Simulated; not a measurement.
# Ag_C in C (Fd-3m), charge +1, part 2 of 2

One charge state (+1) of a substitutional impurity in C (Fd-3m), run in a cell of 128 host atoms with 1 C taken out and 1 Ag put in.

Plane-wave PAW DFT, PBEsol; relaxation and single points of a defect supercell at fixed charge in a uniform background.

So far: The starting structure; Geometry, PBEsol.

### 3. Single point on the relaxed structure

Level of this step: plane-wave PAW DFT, PBEsol; single point of a charged defect supercell on the structure relaxed with PBEsol; PAW set soft_1.

Defect states can disperse in a cell of this size, so the energy is taken again at a 2×2×2 shifted mesh, on the relaxed structure. This run also reports how far each state near the gap is spread, and the spin density at the nuclei.

The sampling is now a 2×2×2 shifted mesh.

The input, qp1_M2.point/input.yaml:

```yaml
crystal:
  checkpoint: "../qp1_M2.relax.run"
  host: checkpoint
total_charge: 1
basis:
  ecutwfc: 420
  xc_grid: 2
hamiltonian:
  xc: pbesol
  pseudopotentials: { kind: paw, paw: { folder: soft_1 }, xc_functional: pbe }
kpoints:
  mp_grid: { grid: [2, 2, 2], shift: [0.5, 0.5, 0.5] }
magnetization:
  spin_polarized: true
  initial_magnetization: 2
  spin_locking: { lock_magnetization: hard }
scf:
  occupations: { method: fermi_dirac, width: 0.01 }
  max_iter: 80
output:
  forces: true
  eigenvalues: true
  charged_corrections:
    epsilon: 5.87
    static_epsilon: 5.87
    defect_position: [0.5, 0.5, 0.5]
  eigenstates: { localisation: true }
  populations: true
  efg: {}
checkpoint:
  read: "../qp1_M2.relax.run"
  write: "../qp1_M2.point.run"
  compress: false
  write_wavefunctions: false
  write_every: 100000
```

On the command line:

```
$ dft run input.yaml --threads 4 --pin off --max-ram 7536MiB --backend cpu --events-out ev --progress --plain --runs-dir out
```

Numbers of over 12 decimals in the logs are rounded to 6 here.

Output:

```text
[...]
crystal.checkpoint: the structure is that of <dir>, a `relax` run, at its step 12: its result, under pbesol at a charge of 1 e; 128 atoms read, 0 with a starting moment; crystal.structure_sha256 for this input is
Ag: output.efg is read without spin–orbit coupling, which moves field gradients at and beside such atoms by some per cent and up to a factor of two; PAW files take it under magnetization.noncollinear and magnetization.spin_orbit
[...]
Crystal: 128 atoms, lattice volume = 718.100 Å³
Basis set: ecut = 420 eV, 14163 PW (Γ), exchange–correlation on 144×144×144 points (8 copies of the dense FFT grid, shifted against one another)
Bands: 392, of which v1, the nominal top of the filled ones, is band 263 counted from 1 (262 counted from 0)
Symmetry: 1 space group operations
[...]
k-points: 4 of 8 (time reversal used)
[...]
Stability of the state it starts from, as read at its close in the collinear treatment: not read negative (Ritz values of 1 − χ₀K, real part plus size of imaginary part, from 0.55 to 0.92, by its mixing steps under no symmetry); [...]
Starting moments: Σ|m| = 2 μB on 128 of 128 sites; this step starts from the density that it was given
[...]
iter 1 solved again at ethr=2.71e-5 eV; its pass at ethr=3.10e-3 eV (dr2=1.43e-1 eV) is discarded
[...]
SCF iter   9: F=-38850.089705 eV  HF=-38850.089705 eV  |F-HF|=1.54e-9  |Δ(HF+E_count)|=   8.35e-9  Δρ=3.51e-7 (↑3.51e-7 ↓3.49e-7)  dr2=2.50e-9  dr2_m=2.59e-10  M=2.000 μB ∫|m|=2.122 μB  ethr=1.16e-11  ⟨swp⟩=3.1  Hψ=6418  notcnv=0
SCF 1 converged in 9 iterations: F = -38850.089705 eV  dr2 = 2.50e-9
[...]
SCF converged after 9 iterations
[...]
Magnetization: 2.0000 μB (264.0000 up, 262.0000 down)
Absolute magnetization: 2.1255 μB (∫|ρ↑−ρ↓|, with the PAW one-centre terms)
[...]
Per-site moments (μB) at R_I (Å): [(-9.7259534738734e-5, 0.634057), (0.000590193, 0.633806), (1.116566754570818e-5, 0.633593), [... 125 left out ...]
Free energy (F): -38850.089705 eV
[...]
Internal energy: -38850.089339 eV  (E = F + TS)
E sigma→0 (E₀):  -38850.089522 eV
Entropy (-TS):   -0.000366 eV (-0.003 meV/atom)
Fermi energy:    15.204417 (↑ 15.227804, ↓ 14.342398) eV
[...]
--- Forces (eV/Å), atoms counted from 1 ---
  atom   1  C      0.03288234     0.03312566     0.03330449
  atom   2  C     -0.02556942    -0.03948604    -0.03966559
  [... 50 atoms left out ...]
  atom  53  C      0.06363761     0.00048301     0.00000129
  atom  54  C      0.03993170     0.02227138     0.03261842
  atom  55  C      0.19722794    -0.17530578    -0.09389990
  [... 5 atoms left out ...]
  atom  61  C      0.19925551    -0.09551192    -0.17946645
  [... 16 atoms left out ...]
  atom  78  C     -0.25411452    -0.18262080     0.37406368
  [... 5 atoms left out ...]
  atom  84  C     -0.24206215     0.37141024    -0.19414277
  atom  85  Ag     0.27530145     0.02038961     0.02252113
  atom  86  C     -0.12124374    -0.08503293    -0.08304619
  [... 22 atoms left out ...]
  atom 109  C     -0.02059866     0.08000701    -0.21470510
  [... 5 atoms left out ...]
  atom 115  C     -0.01885667    -0.21166077     0.07823888
  [... 13 atoms left out ...]
  max |Σ_I F_I| component: 2.05e-5 eV/Å
--- PAW observables at the nuclei: V_zz in 10²¹ V/m², potentials from the cell's mean, atoms counted from 1 ---
  [... 104 lines on atoms farther from the defect left out ...]
  atom  53  C  V_zz =    +0.300034   η = 0.8576   by run symmetry: allowed
            electrostatic potential = -419.419646 V   contact ρ = 860.064876 e/Å³   contact ρ_s (e/Å³): all electrons -0.002862, valence +0.001564
  atom  54  C  V_zz =    +1.337671   η = 0.1867   by run symmetry: allowed
[...]
atom  55  C  V_zz =    +0.255574   η = 0.3795   by run symmetry: allowed
[...]
atom  61  C  V_zz =    +0.255134   η = 0.3908   by run symmetry: allowed
[...]
atom  78  C  V_zz =    +0.532639   η = 0.5278   by run symmetry: allowed
[...]
atom  84  C  V_zz =    +0.529235   η = 0.5249   by run symmetry: allowed
[...]
atom  85  Ag V_zz =   +16.031822   η = 0.8975   by run symmetry: allowed
[...]
atom  86  C  V_zz =    -1.154690   η = 0.1163   by run symmetry: allowed
[...]
atom 109  C  V_zz =    +0.304484   η = 0.0266   by run symmetry: allowed
[...]
atom 115  C  V_zz =    +0.305297   η = 0.0238   by run symmetry: allowed
[...]
--- Charged-cell corrections in eV (Makov–Payne, q = +1.000 e, ε = 5.870) ---
[...]
E_corr1          = +0.395605  (monopole, q²α_M/2εL)
[...]
--- Band table (eV; the first three rows and the last of 8) ---
[...]
[... further k-points left out ...]
--- Löwdin populations: 128 sites ---
  site symbol       q [e]    m [muB]
     0      C      3.9823    -0.0002
     1      C      3.9816     0.0010
  [... 50 atoms left out ...]
    52      C      3.9893    -0.0001
    53      C      4.1161     0.1510
    54      C      3.9948    -0.0022
  [... 5 atoms left out ...]
    60      C      3.9949    -0.0022
  [... 16 atoms left out ...]
    77      C      4.1473     0.3138
  [... 5 atoms left out ...]
    83      C      4.1473     0.3152
    84     Ag     17.7765     0.2021
    85      C      4.2094     0.4951
  [... 22 atoms left out ...]
   108      C      4.0025    -0.0081
  [... 5 atoms left out ...]
   114      C      4.0025    -0.0081
  [... 13 atoms left out ...]
  spilling = 0.003370 (of n_electrons = 526.000000)
```

The job ended after 5.2 min (4 threads of Arm Neoverse V1, shared host; peak memory 5.7 GiB).

Under PBEsol at a 2×2×2 shifted mesh the largest force component on this structure is 0.37 eV/Å, so it isn't at rest in these settings.

States next to the filling edge at the first k-point, on the run's own zero (eigenstates.tsv). The participation number counts the atoms that a state is spread over, of 128; bands count from 0.

```
spin  band  energy (eV)  occupation  participation  largest share on  share
down   256       12.284        1.00           80.3              Ag85   0.04
down   257       12.575        1.00          115.4               C10   0.01
down   258       12.578        1.00          115.6               C34   0.01
down   259       13.034        1.00          115.0                C1   0.01
down   260       13.501        1.00          113.7                C1   0.01
down   261       13.505        1.00          114.1                C1   0.01
down   262       15.684        0.00            8.3               C86   0.27
down   263       15.733        0.00            9.0               C84   0.20
down   264       15.792        0.00           12.2               C54   0.17
down   265       18.394        0.00          114.2               C53   0.02
down   266       18.407        0.00          113.3               C76   0.02
  up   257       12.558        1.00          114.7                C4   0.01
  up   258       12.562        1.00          115.2               C34   0.02
  up   259       13.008        1.00          111.8                C1   0.01
  up   260       13.473        1.00          111.3                C1   0.01
  up   261       13.483        1.00          112.4                C1   0.01
  up   262       15.068        1.00            7.9               C86   0.30
  up   263       15.272        0.01            9.5               C84   0.19
  up   264       15.468        0.00            9.5               C54   0.25
  up   265       18.379        0.00          114.3               C53   0.02
  up   266       18.393        0.00          111.6               C76   0.02
  up   267       18.411        0.00          116.6              C128   0.02
```

Under PBEsol at the first k-point of a 2×2×2 shifted mesh, the highest filled state is spin up, spread over 8 of 128 atoms, and the lowest empty one, 0.20 eV above it, is spin up, spread over 10 of 128 atoms.

Löwdin populations of the atoms near the centre, and their excess over far atoms of the same element, which can also hold differences between inequivalent host sites (the log counts sites from 0):

```
atom  distance from the centre (Å)  electrons  excess
Ag85                          0.05     17.777       -
 C54                          1.84      4.116   0.134
 C78                          1.90      4.147   0.165
 C84                          1.90      4.147   0.165
 C86                          1.91      4.209   0.227
 C55                          2.54      3.995   0.013
 C61                          2.54      3.995   0.013
C109                          2.55      4.002   0.020
```

The largest moments in the atoms' spheres: C86 0.21, Ag85 0.19, C84 0.13, C78 0.13, C54 0.07, C88 0.02 μB.

Contact couplings A = (2/3) μ0 ge μB gN μN ρs / (2S h), for each element's most abundant magnetic isotope:

```
atom  isotope  distance from the centre (Å)  contact spin density (e/Å³)  A (MHz)
Ag85    107Ag                          0.05                        -1.65     22.2
 C88      13C                          3.92                        0.202     16.8
 C94      13C                          3.92                        0.202     16.8
C118      13C                          3.92                        0.193     16.0
 C86      13C                          1.91                        0.177     14.8
 C90      13C                          3.92                        0.163     13.6
 C72      13C                          3.92                        0.163     13.6
 C82      13C                          3.91                        0.152     12.6
 C70      13C                          3.91                        0.151     12.6
C114      13C                          3.91                        0.144     12.0
```

From the caveats of place-levels on the PBEsol run of this state at a 2×2×2 shifted mesh, each cut to its opening words:

- charge +1 (2 μB): its moments are held at its close (magnetization.spin_locking), by a field of 0.023 eV a Bohr magneton, and its energy and levels are of the state that this [...]

### 4. What came out

```yaml
charge: +1
total_moment: 2.00 μB, locked in the input
energy_gained_in_the_first_finished_relaxation_of_this_state_as_set_up: 21.77 eV, from the randomly displaced start
largest_displacement_from_the_ideal_sites: 0.37 Å
neighbours_of_ag85: C 1.88, C 1.88, C 1.89, C 1.89, C 2.51, C 2.51, C 2.53, C 2.57, C 2.57 Å
correction_by_place_levels_image_charge_and_alignment_pbesol: 0.69 eV
move_of_ag85_off_its_site: 0.05 Å
highest_filled_state_at_the_first_k_point: spin up, spread over 8 of 128 atoms
lowest_empty_state_at_the_first_k_point: 0.20 eV above it, spin up, spread over 10 of 128 atoms
```

In words: At charge +1 the cell relaxes by 21.77 eV from its start (a figure that depends in part on that start) in its first finished relaxation; after the last one (PBEsol) atoms stand up to 0.37 Å from the ideal sites; at the first k-point the highest filled state is spread over 8 of 128 atoms and the lowest empty one lies 0.20 eV above it. place-levels (PBEsol) holds charge +1 at 2 μB (lowest) and 0 μB (0.01 eV over the lowest), and puts (+1/0) at 1.22 eV above the valence top, with a gap of 4.02 eV. The energy fell by 21.774 eV from the randomly displaced start; against the sites as typed, C86 ends farthest off, by 0.37 Å, once the mean shift is taken out. Against a neutral run at the same places, place-levels reads the difference in charge as narrow (1.42 Å where it is widest against the cell, wide from 1.42 Å); the carrier so read can be that of either run. Keep in mind: PBEsol makes the gap too small and tends to spread out bound carriers; spin–orbit coupling, which can matter with heavy atoms, is left out; force components of up to 0.37 eV/Å remain in a run at the final settings.

[Logs are printed without paths, hosts, clocks, repeated set-up lines and the standing remarks that a program may print on its own settings, such as how far it seeks lower states.]

[Hosts, paths, dates, database ids (printed as entryN), source tags and the programs' standing remarks are cut or masked in the printed files.]

[A defect's name tells the site on which it was built; relaxed atoms can leave that site.]

[For some hosts the program warned that the k-mesh of the response run may be too coarse for force constants and the static dielectric constant; such warnings are not shown here.]
